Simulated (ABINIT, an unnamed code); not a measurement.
# Do two plane-wave codes agree on AgBr (Fm-3m)?, part 2 of 2

At matched settings, how closely do two programs agree for AgBr (Fm-3m)?

ABINIT 10.8.3 and the unnamed code; LDA and many-body steps on it, plane waves. Known limits of the many-body steps: not at the basis limit; d shell near the gap, gap tends to lie low; no spin-orbit coupling; coarse k mesh.

So far. Step 4 (ABINIT, norm-conserving, Godby-Needs plasmon pole): The gap on the mesh goes from 0.37 eV to 1.65 eV, a correction of +1.27 eV. Step 5 (unnamed code, norm-conserving, Godby-Needs plasmon pole): Against G0W0 in ABINIT (4×4×4 mesh, 70 bands, screening to 141.5 eV, Godby-Needs plasmon pole), the gap moves by −0.003 eV.

The database entry behind the starting cell differs from later determinations by our own check (about 0.6 % short of the room-temperature cell), so it need not match the best structure at ambient conditions.

In doubt: one-shot GW on d or f shells is unsure (steps 5, 6, 7), so the values of those runs are not to be relied on.

## Step 6: unnamed code, PAW, contour deformation

This step: G0W0 on LDA, plane waves, PAW.

The input, input.yaml:

```yaml
crystal:
  lattice:
    - [0.0, 2.87015, 2.87015]
    - [2.87015, 0.0, 2.87015]
    - [2.87015, 2.87015, 0.0]
  atoms:
    - { symbol: Ag, position: [0.0, 0.0, 0.0] }
    - { symbol: Br, position: [0.5, 0.5, 0.5] }
kpoints:
  mp_grid: { grid: [4, 4, 4] }
hamiltonian:
  xc: lda
scf:
  occupations: { method: fixed }
gw:
  n_empty_bands: 57
  ecut_chi: 141.5
  qp_bands: [v2, c2]
  qp_kpoints: [[0.5, 0.0, 0.0], [0.0, 0.0, 0.0]]
  screening: { model: contour_deformation }
```

Launch:

```sh
> dft run input.yaml --threads 4 --pin off --max-ram 5529MiB --backend cpu --events-out ev --progress --plain --runs-dir out
```

Numbers of over 12 decimals in the logs are rounded to 6 here.

Log:

```text
[...]
Crystal: 2 atoms, lattice volume = 47.287 Å³
Basis set: ecut = 420 eV, 941 PW (Γ)
Bands: 17, of which v1, the nominal top of the filled ones, is band 13 counted from 1 (12 counted from 0)
Symmetry: 48 space group operations
[...]
k-points: 8 of 64
[...]
SCF iter   1: F=—  HF=-10152.395718 eV  |F-HF|=—  |Δ(HF+E_count)|=         —  Δρ=8.87e-3  dr2=3.03e-2  ethr=1.77e-3  ⟨swp⟩=5.0  Hψ=554  notcnv=0  defer=12
[...]
SCF iter   6: F=-10152.388087 eV  HF=-10152.388087 eV  |F-HF|=3.55e-9  |Δ(HF+E_count)|=   1.06e-8  Δρ=5.09e-6  dr2=6.87e-9  ethr=3.85e-10  ⟨swp⟩=5.4  Hψ=493  notcnv=0
SCF 1 converged in 6 iterations: F = -10152.388087 eV  dr2 = 6.87e-9
[...]
NSCF: frozen V_eff on 8 k-points
G₀W₀ screening: q 1/8
[... further progress lines ...]
[...]
SCF converged after 6 iterations
Free energy (F): -10152.388087 eV
[...]
Internal energy: -10152.388087 eV  (E = F + TS)
E sigma→0 (E₀):  -10152.388087 eV
Fermi energy:    7.893013 eV
[...]
--- Band table (eV; the first three rows and the last of 8) ---
  k-point 0: bands = [... 9 lower, 5.0258, 5.9665, 5.9665, 5.9665, 8.2600, 17.7355, 17.7355, 17.7355]
  k-point 1: bands = [... 9 lower, 5.1791, 5.5135, 7.1163, 7.1163, 10.5349, 14.8537, 15.9523, 15.9523]
  k-point 2: bands = [... 9 lower, 5.3413, 5.6848, 7.8930, 7.8930, 11.3793, 14.2619, 14.4707, 14.4707]
  k-point 7: bands = [... 9 lower, 5.4524, 5.5547, 5.5547, 6.2859, 11.4867, 14.8010, 15.3960, 15.3960]
--- G₀W₀: contour deformation, 8 samples at zero and on the imaginary axis and 3 off it, 64 q-points, 57 empty bands' worth ---
[...]
0    12      5.9665   -19.7814     2.9150   -16.5253  0.7430     5.6228     5.6254  root
     0    13      5.9665   -19.7814     2.9150   -16.5253  0.7430     5.6228     5.6254  root
     0    14      8.2600    -8.6934    -3.7967   -13.3429  0.7988     9.1219     9.1128  root
     0    15     17.7355    -8.1226    -4.5153   -13.3934  0.7629    18.5033    18.4910  root
     2    12      7.8930   -28.2097     3.7493   -24.2055  0.7579     7.6370     7.6381  root
     2    13      7.8930   -28.2097     3.7493   -24.2055  0.7579     7.6370     7.6381  root
     2    14     11.3793    -5.9767    -3.9244   -10.5717  0.8035    12.0572    12.0498  root
     2    15     14.2619   -10.3702    -5.5099   -16.9424  0.7039    15.3053    15.3243  root
```

Run time: 2.1 s. Hardware: 4 threads of Intel Xeon Platinum 8488C (Sapphire Rapids), shared host; peak memory 0.36 GiB; 6 s of CPU time.

Numbers from this step:

- G0W0 gap on the points computed: 1.475 eV
- starting gap on the mesh: 0.3669 eV
- Z at the valence top: 0.7579
- Z at the conduction bottom: 0.7988
- k of the valence top: 0, 0, -0.5
- k of the conduction bottom: 0, 0, 0
- gap by the linearised equation: 1.485 eV

Against G0W0 in ABINIT (4×4×4 mesh, 70 bands, screening to 141.5 eV, Godby-Needs plasmon pole), the gap moves by −0.173 eV.

## Step 7: unnamed code, norm-conserving, contour deformation

This step: G0W0 on LDA, plane waves, norm-conserving pseudopotentials.

Edit input.yaml of step 6 so:

```diff
@@ -12,2 +12,3 @@
   xc: lda
+  pseudopotentials: { kind: nc, accuracy: standard }
 scf:
@@ -20 +21,4 @@
   screening: { model: contour_deformation }
+  pair_densities: pseudo
+basis:
+  ecutwfc: 1061.24
```

Log:

```text
[...]
Crystal: 2 atoms, lattice volume = 47.287 Å³
Basis set: ecut = 1061.24 eV, 3719 PW (Γ)
Bands: 17, of which v1, the nominal top of the filled ones, is band 13 counted from 1 (12 counted from 0)
Symmetry: 48 space group operations
[...]
k-points: 8 of 64
[...]
0    14      8.2975    -6.6706    -3.7527   -11.1145  0.7982     8.9944     8.9887  root
     0    15     17.7796    -6.6068    -4.4574   -11.7224  0.7626    18.4476    18.4378  root
     2    12      7.9321   -23.9551     3.8691   -19.5077  0.7580     7.3474     7.3538  root
     2    13      7.9321   -23.9551     3.8691   -19.5077  0.7580     7.3474     7.3538  root
     2    14     11.4196    -4.8495    -3.9028    -9.3234  0.8030    11.9961    11.9907  root
     2    15     14.2979    -7.4140    -5.4087   -13.6461  0.7033    15.1134    15.1214  root
[key lines of the parts left out:]
SCF converged after 7 iterations
Free energy (F): -4647.261405 eV
Fermi energy:    7.932078 eV
```

The job ended after 3.3 s (4 threads; peak memory 0.44 GiB).

Numbers from this step:

* G0W0 gap on the points computed: 1.635 eV
* starting gap on the mesh: 0.3654 eV
* k of the valence top: 0, 0, -0.5
* k of the conduction bottom: 0, 0, 0
* gap by the linearised equation: 1.647 eV

Against G0W0 in the unnamed code (4×4×4 mesh, 70 bands, screening to 141.5 eV, contour deformation), the gap moves by +0.160 eV.

## Step 8: Side by side

Times are wall times on the hardware named with each run, good to a factor of about two. A run's time includes the screening step that it read.

```tsv
run	mesh	bands	screening cutoff (eV)	DFT gap (eV)	gap on the mesh (eV)	direct (eV)	ε∞ used	time
ABINIT, norm-conserving, Godby-Needs plasmon pole	4×4×4	70	141.5	0.374	1.648	3.686	7.75	-
unnamed code, norm-conserving, Godby-Needs plasmon pole	4×4×4	70	141.5	0.365	1.645	-	7.65	2.8 s
unnamed code, PAW, contour deformation	4×4×4	70	141.5	0.367	1.475	-	7.66	2.1 s
unnamed code, norm-conserving, contour deformation	4×4×4	70	141.5	0.365	1.635	-	7.65	3.3 s
```

## Step 9: Results

| Property | Result |
| --- | --- |
| ABINIT, norm-conserving, Godby-Needs plasmon pole | 1.648 eV |
| unnamed code, norm-conserving, Godby-Needs plasmon pole | 1.645 eV |
| unnamed code, PAW, contour deformation | 1.475 eV |
| unnamed code, norm-conserving, contour deformation | 1.635 eV |
| known limits | not at the basis limit; d shell near the gap, gap tends to lie low; no spin-orbit coupling; coarse k mesh |

What this shows: unnamed code, norm-conserving, Godby-Needs plasmon pole lies −0.003 eV from ABINIT, norm-conserving, Godby-Needs plasmon pole; the starts differ by −0.009 eV and the shifts by +0.006 eV. The unnamed code solves the quasiparticle equation for its root while ABINIT linearises it; linearised, the unnamed code gives 1.650 eV, +0.002 eV from ABINIT. The unnamed code, PAW, contour deformation lies −0.173 eV from ABINIT, norm-conserving, Godby-Needs plasmon pole; the starts differ by −0.007 eV and the shifts by −0.166 eV. The unnamed code solves the quasiparticle equation for its root while ABINIT linearises it; linearised, the unnamed code gives 1.485 eV, −0.163 eV from ABINIT. The unnamed code, norm-conserving, contour deformation lies −0.013 eV from ABINIT, norm-conserving, Godby-Needs plasmon pole; the starts differ by −0.009 eV and the shifts by −0.004 eV. The unnamed code solves the quasiparticle equation for its root while ABINIT linearises it; linearised, the unnamed code gives 1.647 eV, −0.001 eV from ABINIT. Rows with PAW differ in potentials and in the treatment of core-valence exchange; only pairs with norm-conserving files and the same frequency model test the programs themselves. The unnamed code builds its density on the GW mesh itself and its time holds the whole chain; ABINIT read a density from a denser mesh. Bands and cutoff are finite, so the gap is not at the basis limit. The miss can reach some tenths of an eV and take either sign; the mesh is an error of its own. In the G0W0 runs levels were corrected at 2 k points alone, so a gap called «on the mesh» is the least over those, and an edge elsewhere would be missed. The 4×4×4 mesh is coarse for this cell (its supercell is 16 Å along the shortest edge). The RPA ε∞ on it, from the LDA start, is 7.65; such meshes misread the long-range screening, most where the gap is narrow. A d shell, filled or nearly so, lies near the gap. One-shot GW converges very slowly in bands there, not always from below, and on a semilocal start the gap tends to come out low; starts rich in exact exchange can overshoot instead. The many-body steps are scalar-relativistic: spin-orbit coupling is not in them.

[Paths, hosts, dates, memory and timing lines, banners, echoed tables and standing remarks are left out of the program output.]

[Logs are printed without paths, hosts, clocks, repeated set-up lines and the standing remarks that a program may print on its own settings, such as how far it seeks lower states.]

[Runs of the session that timed out or met a known fault of the program may be left out.]

[Hosts, paths, dates, database ids (printed as entryN), source tags and the programs' standing remarks are cut or masked in the printed files.]

[G0W0 gaps are taken among the corrected bands and points alone; a level outside them can change the order at an edge.]

[Where the unnamed code stands beside ABINIT at settings called matched, ABINIT's density can come from a denser mesh and the files from another edition; pairs whose starting gaps differed by over 0.03 eV were left out, so agreement reads better than it is.]
